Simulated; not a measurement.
# BP (F-43m): P_B, q = 0, part 2 of 2

How does the lattice of BP (F-43m) respond to P_B at charge 0, and which states lie at the filling edge? The model is a cell of 64 host atoms with 1 B taken out and 1 P put in.

Plane-wave PAW DFT, HSE06; relaxation and single points of a defect supercell.

So far: Set-up; Relaxation, HSE06.

In doubt: a hybrid run on one k-point (step 3), which bears on gaps, levels and energies.

## (3) Single point on the relaxed structure

Level of this step: plane-wave PAW DFT, HSE06; single point of a neutral defect supercell on the structure relaxed with HSE06.

This run also reports how far each state near the gap is spread.

Input file q0.point/input.yaml:

```yaml
crystal:
  checkpoint: "../q0.relax_smeared.run"
  host: checkpoint
basis:
  ecutwfc: 420
  xc_grid: 2
hamiltonian:
  xc: hse06
kpoints:
  mp_grid: { grid: [1, 1, 1] }
scf:
  occupations: { method: fermi_dirac, width: 0.01 }
  max_iter: 60
output:
  forces: true
  eigenvalues: true
  charged_corrections:
    epsilon: 9.3
    static_epsilon: 9.45
    defect_position: [0.5, 0.5, 0.5]
  eigenstates: { localisation: true }
  populations: true
  write_density: true
  write_potential: true
  volumetric_format: npy
checkpoint:
  read: "../q0.relax_smeared.run"
  write: "../q0.point.run"
  compress: false
  write_wavefunctions: false
  write_every: 100000
```

Launch:

```bash
$ dft run input.yaml --threads 4 --pin off --max-ram 11304MiB --backend cpu --events-out ev --progress --plain --runs-dir out
```

Numbers of over 12 decimals in the logs are rounded to 6 here.

The log of the run:

```text
[...]
Warning: the atoms were moved onto the symmetric positions of the space group found under crystal.symmetry.tolerance 1.0e-5 (fractional; [...]
Warning: at least one further symmetry operation maps every atom of the structure, as the run holds it, onto an atom to within 2.40e-5 (fractional), and is not used: no operation is sought that the atoms, as the run holds them, miss by more than 2.00e-5, [...]
Warning: checkpoint.read: the run can stay near the saved state's solution: 53 site(s) moved relative to the saved geometry (max |Δs| = 5.303e-6 fractional); [...]
crystal.checkpoint: the structure is that of <dir>, a `relax` run, at its step 7: its result, under hse06 at a charge of 0 e; 64 atoms read, 0 with a starting moment; crystal.structure_sha256 for this input is
[...]
Crystal: 64 atoms, lattice volume = 724.303 Å³
Basis set: ecut = 420 eV, 14147 PW (Γ), exchange–correlation on 128×128×128 points (8 copies of the dense FFT grid, shifted against one another)
Bands: 193, of which v1, the nominal top of the filled ones, is band 129 counted from 1 (128 counted from 0)
Symmetry: 2 space group operations
[...]
k-points: 1
[...]
SCF iter   5: F=-29787.101362 eV  HF=-29787.101364 eV  |F-HF|=2.49e-6  |Δ(HF+E_count)|=   1.97e-5  Δρ=1.52e-5  dr2=3.25e-6  ethr=3.33e-8  ⟨swp⟩=4.0  Hψ=365  notcnv=0
SCF 1 stopped early in 5 iterations: F = -29787.101362 eV  dr2 = 3.25e-6
[...]
Frozen-core exchange: fock
SCF iter   1: F=—  HF=-29809.908436 eV  |F-HF|=—  |Δ(HF+E_count)|=         —  Δρ=4.29e-3  dr2=8.19e-2  ethr=1.26e-8  ⟨swp⟩=16.0  Hψ=1441  notcnv=0
[...]
SCF iter   7: F=-29809.948191 eV  HF=-29809.948195 eV  |F-HF|=4.34e-6  |Δ(HF+E_count)|=   1.75e-5  Δρ=2.17e-5  dr2=8.60e-6  ethr=4.13e-9  ⟨swp⟩=3.0  Hψ=457  notcnv=0
SCF 2 stopped early in 7 iterations: F = -29809.948191 eV  dr2 = 8.60e-6
[...]
hybrid outer 1: dexx = +8.896e-2 eV, tail = 2.82e-5 eV
SCF iter   1: F=—  HF=-29809.948058 eV  |F-HF|=—  |Δ(HF+E_count)|=         —  Δρ=1.81e-5  dr2=3.43e-6  ethr=5.46e-8  ⟨swp⟩=8.0  Hψ=536  notcnv=0
[...]
SCF iter   5: F=-29809.948058 eV  HF=-29809.948058 eV  |F-HF|=5.25e-9  |Δ(HF+E_count)|=   1.25e-8  Δρ=8.99e-7  dr2=9.77e-9  ethr=2.45e-11  ⟨swp⟩=3.0  Hψ=333  notcnv=0
SCF 3 converged in 5 iterations: F = -29809.948058 eV  dr2 = 9.77e-9
[...]
Free energy (F): -29809.948058 eV
[...]
Internal energy: -29809.948058 eV  (E = F + TS)
E sigma→0 (E₀):  -29809.948058 eV
Fermi energy:    10.977301 eV
[...]
--- Forces (eV/Å), atoms counted from 1 ---
  atom   1  B      0.00000500     0.00025036     0.00025036
  atom   2  B     -0.00017953    -0.00130297    -0.00058457
  [... 5 atoms left out ...]
  atom   8  P      0.00014664    -0.00072016    -0.00055934
  [... 18 atoms left out ...]
  atom  27  B      0.00037068    -0.00048326     0.00131481
  [... 3 atoms left out ...]
  atom  31  P      0.00014664    -0.00055934    -0.00072016
  [... 10 atoms left out ...]
  atom  42  B     -0.00216225    -0.00124826    -0.00124826
  [... 1 atom left out ...]
  atom  44  B     -0.00073104     0.00054476    -0.00063776
  [... 1 atom left out ...]
  atom  46  P      0.00181664    -0.00107443    -0.00107443
  [... 6 atoms left out ...]
  atom  53  P     -0.00044253     0.00015661     0.00015661
  [... 3 atoms left out ...]
  atom  57  P     -0.00017987    -0.00043080    -0.00043080
  atom  58  B     -0.00022824    -0.00030962     0.00138461
  atom  59  B     -0.00073104    -0.00063776     0.00054476
  [... 5 atoms left out ...]
  max |Σ_I F_I| component: 4.37e-5 eV/Å
--- Band table (eV) ---
[...]
--- Löwdin populations: 64 sites ---
  site symbol       q [e]
     0      B      3.7275
     1      B      3.7139
  [... 5 atoms left out ...]
     7      P      4.2863
  [... 18 atoms left out ...]
    26      B      3.7283
  [... 3 atoms left out ...]
    30      P      4.2863
  [... 10 atoms left out ...]
    41      B      3.7283
  [... 1 atom left out ...]
    43      B      3.7282
  [... 1 atom left out ...]
    45      P      4.2863
  [... 6 atoms left out ...]
    52      P      4.2863
  [... 3 atoms left out ...]
    56      P      4.8309
    57      B      3.7283
    58      B      3.7282
  [... 5 atoms left out ...]
  spilling = 0.009304 (of n_electrons = 258.000000)
```

Run time: 80 s. Hardware: 4 threads of Arm Neoverse V1, shared host; peak memory 2.1 GiB; 4.9 min of CPU time.

States next to the filling edge at the first k-point, on the run's own zero (eigenstates.tsv). The participation number counts the atoms that a state is spread over, of 64; bands count from 0.

| spin | band | energy (eV) | occupation | participation | largest share on | share |
| --- | --- | --- | --- | --- | --- | --- |
| both | 123 | 7.524 | 2.00 | 30.7 | B1 | 0.07 |
| both | 124 | 7.524 | 2.00 | 30.3 | B1 | 0.07 |
| both | 125 | 9.378 | 2.00 | 62.8 | B33 | 0.02 |
| both | 126 | 9.378 | 2.00 | 62.7 | B9 | 0.02 |
| both | 127 | 9.378 | 2.00 | 62.7 | B9 | 0.02 |
| both | 128 | 10.481 | 2.00 | 37.3 | P8 | 0.06 |
| both | 129 | 11.481 | 0.00 | 60.8 | P57 | 0.03 |
| both | 130 | 11.481 | 0.00 | 60.8 | P57 | 0.03 |
| both | 131 | 11.512 | 0.00 | 28.5 | P57 | 0.13 |
| both | 132 | 11.512 | 0.00 | 29.5 | P57 | 0.13 |
| both | 133 | 11.512 | 0.00 | 29.5 | P57 | 0.13 |

Under HSE06 at the zone centre alone, the highest filled state is spread over 37 of 64 atoms, and the lowest empty one, 1.00 eV above it, is spread over 61 of 64 atoms.

Löwdin populations of the atoms near the centre, and their excess over far atoms of the same element, which can also hold differences between inequivalent host sites (the log counts sites from 0):

| atom | distance from the centre (Å) | electrons | excess |
| --- | --- | --- | --- |
| P57 | 0.00 | 4.831 | 0.617 |
| P46 | 2.19 | 4.286 | 0.072 |
| P31 | 2.19 | 4.286 | 0.072 |
| P53 | 2.20 | 4.286 | 0.072 |
| P8 | 2.20 | 4.286 | 0.072 |
| B59 | 3.21 | 3.728 | 0.004 |
| B42 | 3.21 | 3.728 | 0.004 |
| B58 | 3.21 | 3.728 | 0.004 |

Electrostatic potential energy in the ac plane at fractional y = 0.500, through the centre, with atoms of B and P within 0.45 Å of it. With pseudopotentials it is smooth inside the atoms' cores, unlike the true potential.

Ten even steps from '0' (-47 eV) to '9' (12 eV), each cell a mean:
```
1489999999841279999999972
6899999999986789999999987
9999999999999999999999999
9999988899999999998899999
9999853589999999974379999
9999710279999999950048999
9999831389999999962159999
9999977899999999987789999
9999999999999999999999999
8999999999876789999999998
3689999999730158999999984
0389999999600028999999961
1489999999610038999999972
6899999999853479999999987
9999999999988899999999999
9999998999999999999899999
9999853689999999974479999
9999710279999999950048999
9999820389999999961158999
9999976799999999986689999
9999999999999999999999999
8999999999998899999999998
3689999999963489999999985
0389999999830069999999961
```
Columns run along a (9.0 Å; values clipped at the 3rd and 97th percentile), rows up along c (9.0 Å). Atoms in or near the plane, at fractional coordinates: B at (0.00, 0.00), B at (0.25, 0.25), B at (0.00, 0.50), B at (0.25, 0.75), B at (0.50, 0.00), B at (0.75, 0.25), P at (0.50, 0.50), B at (0.75, 0.75).

Valence density in the ac plane at fractional y = 0.500, through the centre, with atoms of B and P within 0.45 Å of it. It is the smooth field of the valence electrons, not physical close to the nuclei.

Values in e/Å³, 13 rows by 16 columns, each cell a mean:
```
0.63 0.51 0.24 0.11 0.09 0.17 0.40 0.63 0.62 0.51 0.24 0.11 0.10 0.18 0.40 0.64
0.30 0.32 0.34 0.33 0.32 0.33 0.32 0.31 0.30 0.32 0.33 0.32 0.32 0.34 0.33 0.31
0.09 0.18 0.43 0.65 0.63 0.51 0.23 0.11 0.09 0.17 0.40 0.64 0.63 0.54 0.25 0.11
0.07 0.16 0.42 0.65 0.61 0.49 0.20 0.08 0.07 0.14 0.37 0.63 0.61 0.54 0.23 0.09
0.23 0.28 0.35 0.39 0.37 0.31 0.25 0.24 0.24 0.24 0.28 0.35 0.39 0.37 0.30 0.24
0.60 0.47 0.25 0.13 0.11 0.17 0.41 0.61 0.58 0.53 0.22 0.12 0.12 0.20 0.39 0.59
0.57 0.54 0.22 0.08 0.06 0.14 0.48 0.47 0.31 0.60 0.22 0.07 0.07 0.15 0.40 0.64
0.51 0.42 0.28 0.18 0.15 0.19 0.36 0.55 0.56 0.44 0.23 0.16 0.16 0.24 0.37 0.49
0.16 0.23 0.38 0.50 0.49 0.37 0.22 0.16 0.15 0.19 0.31 0.46 0.51 0.43 0.28 0.18
0.07 0.15 0.43 0.64 0.58 0.52 0.20 0.08 0.06 0.14 0.38 0.64 0.57 0.56 0.22 0.08
0.12 0.21 0.41 0.61 0.61 0.47 0.25 0.14 0.12 0.20 0.39 0.59 0.61 0.50 0.26 0.14
0.42 0.38 0.30 0.24 0.22 0.27 0.35 0.41 0.41 0.38 0.30 0.23 0.23 0.28 0.35 0.41
0.60 0.53 0.22 0.09 0.07 0.15 0.41 0.64 0.59 0.53 0.22 0.09 0.07 0.16 0.41 0.65
```
Columns run along a (9.0 Å), rows up along c (9.0 Å). Atoms in or near the plane, at fractional coordinates: B at (0.00, 0.00), B at (0.25, 0.25), B at (0.00, 0.50), B at (0.25, 0.75), B at (0.50, 0.00), B at (0.75, 0.25), P at (0.50, 0.50), B at (0.75, 0.75).

From the caveats of place-levels on the HSE06 run of this state at the zone centre alone, each cut to its opening words:

- charge 0: its only k-point is the zone centre, where a defect's energies can be off by tenths of an eV or more
- charge 0: flagged: gap may close across zone

## (4) Results

```json
{
 "charge": "0",
 "total moment": "none, the run has no spin polarisation",
 "energy gained in the first finished relaxation of this state as set up": "4.34 eV, from the randomly displaced start",
 "largest displacement from the ideal sites": "0.25 Å",
 "neighbours of P57": "P 2.19, P 2.20, P 2.20, P 2.20, B 3.21, B 3.21, B 3.21, B 3.21, B 3.21, B 3.21, B 3.21, B 3.21, B 3.21, B 3.21 Å",
 "move of P57 off its site": "0.00 Å",
 "highest filled state at the first k-point": "spread over 37 of 64 atoms",
 "lowest empty state at the first k-point": "1.00 eV above it, spread over 61 of 64 atoms"
}
```

At charge 0 the cell relaxes by 4.34 eV from its start (a figure that depends in part on that start) in its first finished relaxation; after the last one (HSE06) atoms stand up to 0.25 Å from the ideal sites; at the first k-point the highest filled state is spread over 37 of 64 atoms and the lowest empty one lies 1.00 eV above it. place-levels (HSE06) holds charge 0 at 0 μB (lowest) and 2 μB (0.43 eV over the lowest). The energy fell by 4.342 eV from the randomly displaced start; against the sites as typed, P46 ends farthest off, by 0.25 Å, once the mean shift is taken out. What this leaves open: sampling at the zone centre alone can move energies of charged and open-shell states by tenths of an eV or more in cells of this size; the images are only 9.0 Å apart.

[Logs are printed without paths, hosts, clocks, repeated set-up lines and the standing remarks that a program may print on its own settings, such as how far it seeks lower states.]

[Hosts, paths, dates, database ids (printed as entryN), source tags and the programs' standing remarks are cut or masked in the printed files.]

[A defect's name tells the site on which it was built; relaxed atoms can leave that site.]

[For some hosts the program warned that the k-mesh of the response run may be too coarse for force constants and the static dielectric constant; such warnings are not shown here.]
